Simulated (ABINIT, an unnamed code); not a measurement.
# LiBr (P6_3mc): G0W0 on several meshes in ABINIT

How does the mesh move the gap of LiBr (P6_3mc)?

Method: LDA and many-body steps on it, plane waves, in ABINIT 10.8.3.

## (1) The structure

The structure is hexagonal, space group P6_3mc (No. 186). Conventional cell: a = 4.140 Å, b = 4.140 Å, c = 6.693 Å, α = 90.00°, β = 90.00°, γ = 120.00°. Li has 4 Br at 2.52 to 2.54 Å nearest. Br has 4 Li at 2.52 to 2.54 Å nearest. Farther neighbours and most contacts between anions are not listed.

As a file:

```cif
data_structure
_symmetry_space_group_name_H-M 'P6_3mc'
_symmetry_Int_Tables_number 186
_cell_length_a 4.1399
_cell_length_b 4.1399
_cell_length_c 6.6933
_cell_angle_alpha 90.000
_cell_angle_beta 90.000
_cell_angle_gamma 120.000
_cell_volume 99.34
loop_
_atom_site_label
_atom_site_type_symbol
_atom_site_symmetry_multiplicity
_atom_site_Wyckoff_symbol
_atom_site_fract_x
_atom_site_fract_y
_atom_site_fract_z
_atom_site_occupancy
Li1 Li 2 b 0.66667 0.33333 0.87688 1
Br1 Br 2 b 0.66667 0.33333 0.49812 1
```

The cell and positions are those that the Materials Project relaxed with its own functionals (PBE, PBE+U or r2SCAN), kept fixed. This is not the form that LiBr usually takes at ambient conditions.

## (2) Empty states on the mesh, 3×3×2 mesh, 187 bands

This step: ABINIT 10.8.3; DFT, LDA, plane waves, norm-conserving pseudopotentials.

The sums over transitions need many empty states on a uniform mesh; this step solves for them.

Input file run.abi:

```
acell 3*1.0 Angstrom
rprim 
  4.139870978409 -0.000000000002 0.000000000000
  -2.069935489203 3.585233435693 0.000000000000
  0.000000000000 0.000000000000 6.693291490000
ntypat 2
znucl 3 35
natom 4
typat 1 1 2 2
xred 
  0.666666666667 0.333333333333 0.876875240000
  0.333333333333 0.666666666667 0.376875240000
  0.666666666667 0.333333333333 0.498122760000
  0.333333333333 0.666666666667 0.998122760000
pp_dirpath "pseudos"
pseudos "Li.upf, Br.upf"
ecut 33
ngkpt 3 3 2
nshiftk 1
shiftk 0 0 0
kptopt 1
chksymbreak 0
iscf -2
irdden 1
istwfk *1
nband 187
nbdbuf 16
tolwfr 1e-09
nstep 60
prtvol 0
indata_prefix "in"
outdata_prefix "out"
tmpdata_prefix "tmp"
```

On the command line:

```console
OMP_NUM_THREADS=1 mpirun -n 4 abinit run.abi > log
```

Numbers of over 12 decimals in the logs are rounded to 6 here.

Output:

```text
.Version 10.8.3 of ABINIT. v10.8.2 released Aug 2026.

 Symmetries : space group P6_3 m c (#186); Bravais hP (primitive hexag.)
[... echo of the input left out ...]
== DATASET  1 ==================================================================
-   mpi_nproc: 4, omp_nthreads: 1 (-1 if OMP is not activated)

--- !DatasetInfo
iteration_state: {dtset: 1, }
dimensions: {natom: 4, nkpt: 6, mband: 187, nsppol: 1, nspinor: 1, nspden: 1, mpw: 6102, }
cutoff_energies: {ecut:  33.0, pawecutdg:  -1.0, }
[...]
2.86863    2.86921    2.86921    2.89306    2.89423    2.89710    2.91231    2.91231
   2.91816    2.91816    2.92679    2.92679    2.95209    2.96328    2.96329    2.96652
   2.97762    2.98214    3.01184
 prteigrs : prtvol=0 or 1, do not print more k-points.

== END DATASET(S) ==============================================================
================================================================================

 -outvars: echo values of variables after computation  --------
            nband         187
             nkpt           6
          spgroup         186
 [... the other variables as echoed above ...]

 Calculation completed.
```

The job ended after 96 s (4 MPI ranks of Arm Neoverse V1, shared host; peak memory 0.42 GiB).

Numbers from this step:

```yaml
gap: 4.634 eV
k_of_the_valence_top: 0, 0, 0
k_of_the_conduction_bottom: 0, 0, 0
least_direct_gap: 4.634 eV
k_points_computed: 6
lowest_point_of_the_top_converged_band_above_the_valence_top: 75.5236 eV
```

On this mesh the gap is 4.634 eV.

The density comes from a self-consistent run that is not shown.

## (3) Screening, 3×3×2 mesh, 75 bands, screening to 114.3 eV

The RPA dielectric matrix is built and inverted for each q.

This step: RPA screening on LDA, plane waves, norm-conserving pseudopotentials.

Changes to run.abi since step 2:

```diff
@@ -22,10 +22,11 @@
 chksymbreak 0
-iscf -2
-irdden 1
 istwfk *1
-nband 187
-nbdbuf 16
-tolwfr 1e-09
-nstep 60
-prtvol 0
+occopt 1
+irdwfk 1
+optdriver 3
+nband 75
+ecuteps 4.2
+inclvkb 2
+awtr 1
+symchi 1
 indata_prefix "in"
```

Output:

```text
.Version 10.8.3 of ABINIT. v10.8.2 released Aug 2026.

 Symmetries : space group P6_3 m c (#186); Bravais hP (primitive hexag.)
[... echo of the input left out ...]
== DATASET  1 ==================================================================
-   mpi_nproc: 4, omp_nthreads: 1 (-1 if OMP is not activated)

--- !DatasetInfo
iteration_state: {dtset: 1, }
dimensions: {natom: 4, nkpt: 6, mband: 75, nsppol: 1, nspinor: 1, nspden: 1, mpw: 6102, }
cutoff_energies: {ecut:  33.0, pawecutdg:  -1.0, }
electrons: {nelect:   2.00000000E+01, charge:   0.00000000E+00, occopt:   1.00000000E+00, tsmear:   1.00000000E-02, }

 SCREENING: Calculation of the susceptibility and dielectric matrices

 Based on a program developped by R.W. Godby, V. Olevano, G. Onida, and L. Reining.
 Incorporated in ABINIT by V. Olevano, G.-M. Rignanese, and M. Torrent.
.Using double precision arithmetic ; gwpc =  8

[... cell and pseudopotentials left out ...]
--------------------------------------------------------------------------------

 ==== K-mesh for the wavefunctions ====
 Number of points in the irreducible wedge :     6
[... list of points left out ...]
 Together with 12 symmetry operations and time-reversal symmetry
 yields    18 points in the full Brillouin Zone.

 ==== Q-mesh for the screening function ====
 Number of points in the irreducible wedge :     6
[... list of points left out ...]
 Together with 12 symmetry operations and time-reversal symmetry
 yields    18 points in the full Brillouin Zone.

 setmesh: FFT mesh size selected  =    25x   25x   48
          total number of points  =        30000

 vcoul_init : cutoff-mode = AUXILIARY_FUNCTION
 q-points for optical limit:   1
     1)      0.000010    0.000020    0.000030

- screening: taking advantage of time-reversal symmetry
- Maximum band index for partially occupied states nbvw = 10
- Remaining bands to be divided among processors   nbcw = 65
- Number of bands treated by each node ~16

 Number of electrons calculated from density =   20.0000; Expected =   20.0000
 average of density, n =  0.029832
 r_s =    2.0002
 omega_plasma =   16.6610 [eV]

 calculating chi0 at frequencies [eV] :
  1    0.000000E+00    0.000000E+00
  2    0.000000E+00    1.666097E+01

--------------------------------------------------------------------------------
  q-point number  1        q = ( 0.000000, 0.000000, 0.000000) [r.l.u.]
--------------------------------------------------------------------------------
[... chi0 elements left out ...]
 For q-point:  0.000010 0.000020 0.000030
  dielectric constant =   2.8127
  dielectric constant without local fields =   3.3647

  Average fulfillment of the sum rule on Im[epsilon] for q-point    1 :     69.30  [%]
[... wings left out ...]
  q-point number  2        q = ( 0.333333, 0.000000, 0.000000) [r.l.u.]
--------------------------------------------------------------------------------
[... chi0 elements left out ...]
  Average fulfillment of the sum rule on Im[epsilon] for q-point    2 :     75.46  [%]

 [... 4 further q-points ...]
```

It took 10 s on 4 MPI ranks; peak memory 0.71 GiB; 42 s of CPU time.

Numbers from this step:

* ε∞ with local fields, on this mesh, along the program's q direction: 2.813
* the same without local fields: 3.365
* plasma frequency: 16.66 eV
* plane waves in the screening matrix: 287

Local fields lower ε∞ by 16 %. On a Γ-centred mesh this coarse the value itself is usually too large, while a short band sum pulls it down.

## (4) 3×3×2

The self-energy is evaluated for the states that the input lists, and the levels follow from it, in one-shot runs by the linearised quasiparticle equation.

This step: G0W0 on LDA, plane waves, norm-conserving pseudopotentials.

Changes to run.abi since step 3:

```diff
@@ -25,8 +25,15 @@
 irdwfk 1
-optdriver 3
+optdriver 4
 nband 75
+gwcalctyp 0
+ecutsigx 33
+symsigma 1
+nkptgw 1
+kptgw 
+  0.0000000000 0.0000000000 0.0000000000
+bdgw 
+  8 12
 ecuteps 4.2
-inclvkb 2
-awtr 1
-symchi 1
+irdscr 1
+ppmodel 1
 indata_prefix "in"
```

Output:

```text
.Version 10.8.3 of ABINIT. v10.8.2 released Aug 2026.

 Symmetries : space group P6_3 m c (#186); Bravais hP (primitive hexag.)
[... echo of the input left out ...]
== DATASET  1 ==================================================================
-   mpi_nproc: 4, omp_nthreads: 1 (-1 if OMP is not activated)

--- !DatasetInfo
iteration_state: {dtset: 1, }
dimensions: {natom: 4, nkpt: 6, mband: 75, nsppol: 1, nspinor: 1, nspden: 1, mpw: 6102, }
cutoff_energies: {ecut:  33.0, pawecutdg:  -1.0, }
electrons: {nelect:   2.00000000E+01, charge:   0.00000000E+00, occopt:   1.00000000E+00, tsmear:   1.00000000E-02, }

 SIGMA: Calculation of the GW corrections

 Based on a program developped by R.W. Godby, V. Olevano, G. Onida, and L. Reining.
 Incorporated in ABINIT by V. Olevano, G.-M. Rignanese, and M. Torrent.
.Using double precision arithmetic ; gwpc =  8

[... cell and pseudopotentials left out ...]
--------------------------------------------------------------------------------

 ==== K-mesh for the wavefunctions ====
 Number of points in the irreducible wedge :     6
[... list of points left out ...]
 Together with 12 symmetry operations and time-reversal symmetry
 yields    18 points in the full Brillouin Zone.

 ==== Q-mesh for screening function ====
 Number of points in the irreducible wedge :     6
[... list of points left out ...]
 Together with 12 symmetry operations and time-reversal symmetry
 yields    18 points in the full Brillouin Zone.

 vcoul_init : cutoff-mode = AUXILIARY_FUNCTION
 q-points for optical limit:   1
     1)      0.000010    0.000020    0.000030
 setmesh: FFT mesh size selected  =    36x   36x   72
          total number of points  =        93312

 Number of electrons calculated from density =   20.0000; Expected =   20.0000
 average of density, n =  0.029832
 r_s =    2.0002
 omega_plasma =   16.6610 [eV]

 === KS Band Gaps ===
  >>>> For spin  1
   Minimum direct gap =   4.6339 [eV], located at k-point      :   0.0000  0.0000  0.0000
   Fundamental gap    =   4.6339 [eV], Top of valence bands at :   0.0000  0.0000  0.0000
                                       Bottom of conduction at :   0.0000  0.0000  0.0000
 SIGMA fundamental parameters:
 PLASMON POLE MODEL  1
 number of plane-waves for SigmaX                 6039
 number of plane-waves for SigmaC and W            287
 number of plane-waves for wavefunctions          6039
 number of bands                                    75
 number of independent spin polarizations            1
 number of spinorial components                      1
 number of k-points in IBZ                           6
 number of q-points in IBZ                           6
 number of symmetry operations                      12
 number of k-points in BZ                           18
 number of q-points in BZ                           18
 number of frequencies for dSigma/dE                 9
 frequency step for dSigma/dE [eV]                0.25
 number of omega for Sigma on real axis              0
 max omega for Sigma on real axis  [eV]           0.00
 zcut for avoiding poles [eV]                     0.10

 EPSILON^-1 parameters (SCR file):
 dimension of the eps^-1 matrix on file            287
 dimension of the eps^-1 matrix used               287
 number of plane-waves for wavefunctions          6039
 number of bands                                    75
 number of q-points in IBZ                           6
 number of frequencies                               2
 number of real frequencies                          1
 number of imag frequencies                          1

 matrix elements of self-energy operator (all in [eV])

 Perturbative Calculation

--- !SelfEnergy_ee
iteration_state: {dtset: 1, }
kpoint     : [   0.000,    0.000,    0.000, ]
spin       : 1
KS_gap     :    4.634
QP_gap     :    7.051
Delta_QP_KS:    2.417
data: !SigmaeeData |
     Band     E0 <VxcDFT>   SigX SigC(E0)      Z dSigC/dE  Sig(E)    E-E0       E
        8  -1.089 -12.919 -16.584   2.154   0.814  -0.228 -14.149  -1.230  -2.319
        9  -1.089 -12.919 -16.584   2.154   0.814  -0.228 -14.149  -1.230  -2.319
       10  -1.047 -12.934 -16.521   2.105   0.815  -0.228 -14.141  -1.207  -2.254
       11   3.587  -7.533  -3.325  -2.790   0.853  -0.173  -6.323   1.210   4.796
       12   5.619  -8.015  -3.455  -2.894   0.848  -0.179  -6.603   1.412   7.031

== END DATASET(S) ==============================================================
================================================================================

 -outvars: echo values of variables after computation  --------
           etotal      0.0000000000E+00
            nband          75
             nkpt           6
          spgroup         186
 [... the other variables as echoed above ...]

 Calculation completed.
```

Elapsed: 4.8 s, on 4 MPI ranks; peak memory 0.63 GiB.

This step gave:

| Item | Value |
| --- | --- |
| G0W0 gap on the points computed | 7.050 eV |
| starting gap on the mesh | 4.634 eV |
| k of the valence top | 0, 0, 0 |
| k of the conduction bottom | 0, 0, 0 |
| Z at the valence top | 0.815 |
| Z at the conduction bottom | 0.853 |
| least direct G0W0 gap on the computed points | 7.050 eV |

The gap on the mesh goes from 4.63 eV to 7.05 eV, a correction of +2.42 eV.

## (5) Empty states on the mesh, 3×3×1 mesh, 81 bands

This step: DFT, LDA, plane waves, norm-conserving pseudopotentials.

Changes to run.abi since step 4:

```diff
@@ -17,3 +17,3 @@
 ecut 33
-ngkpt 3 3 2
+ngkpt 3 3 1
 nshiftk 1
@@ -22,18 +22,10 @@
 chksymbreak 0
+iscf -2
+irdden 1
 istwfk *1
-occopt 1
-irdwfk 1
-optdriver 4
-nband 75
-gwcalctyp 0
-ecutsigx 33
-symsigma 1
-nkptgw 1
-kptgw 
-  0.0000000000 0.0000000000 0.0000000000
-bdgw 
-  8 12
-ecuteps 4.2
-irdscr 1
-ppmodel 1
+nband 81
+nbdbuf 6
+tolwfr 1e-09
+nstep 60
+prtvol 0
 indata_prefix "in"
```

Output:

```text
.Version 10.8.3 of ABINIT. v10.8.2 released Aug 2026.

 Symmetries : space group P6_3 m c (#186); Bravais hP (primitive hexag.)
[... echo of the input left out ...]
== DATASET  1 ==================================================================
-   mpi_nproc: 4, omp_nthreads: 1 (-1 if OMP is not activated)
-    --> not optimal distribution: autoparal keyword recommended in input file <--

--- !DatasetInfo
iteration_state: {dtset: 1, }
dimensions: {natom: 4, nkpt: 3, mband: 81, nsppol: 1, nspinor: 1, nspden: 1, mpw: 6090, }
cutoff_energies: {ecut:  33.0, pawecutdg:  -1.0, }
[...]
1.35012    1.36485    1.36485    1.37311    1.37311    1.41900    1.43954    1.45472
   1.45472    1.47908    1.48553    1.48553    1.50293    1.50293    1.52874    1.53234
   1.53277
 prteigrs : prtvol=0 or 1, do not print more k-points.

== END DATASET(S) ==============================================================
================================================================================

 -outvars: echo values of variables after computation  --------
            nband          81
             nkpt           3
          spgroup         186
 [... the other variables as echoed above ...]

 Calculation completed.
```

Run time: 17 s. Hardware: 4 MPI ranks; peak memory 0.31 GiB; 69 s of CPU time.

Numbers from this step:

| Property | Result |
| --- | --- |
| gap | 4.634 eV |
| k of the valence top | 0, 0, 0 |
| k of the conduction bottom | 0, 0, 0 |
| least direct gap | 4.634 eV |
| k points computed | 3 |
| lowest point of the top converged band, above the valence top | 41.47 eV |

On this mesh the gap is 4.634 eV.

(Part 1 of 2 ends here.)

[Paths, hosts, dates, memory and timing lines, banners, echoed tables and standing remarks are left out of the program output.]

[Logs are printed without paths, hosts, clocks, repeated set-up lines and the standing remarks that a program may print on its own settings, such as how far it seeks lower states.]

[Runs of the session that timed out or met a known fault of the program may be left out.]

[Hosts, paths, dates, database ids (printed as entryN), source tags and the programs' standing remarks are cut or masked in the printed files.]

[G0W0 gaps are taken among the corrected bands and points alone; a level outside them can change the order at an edge.]

[Where the unnamed code stands beside ABINIT at settings called matched, ABINIT's density can come from a denser mesh and the files from another edition; pairs whose starting gaps differed by over 0.03 eV were left out, so agreement reads better than it is.]
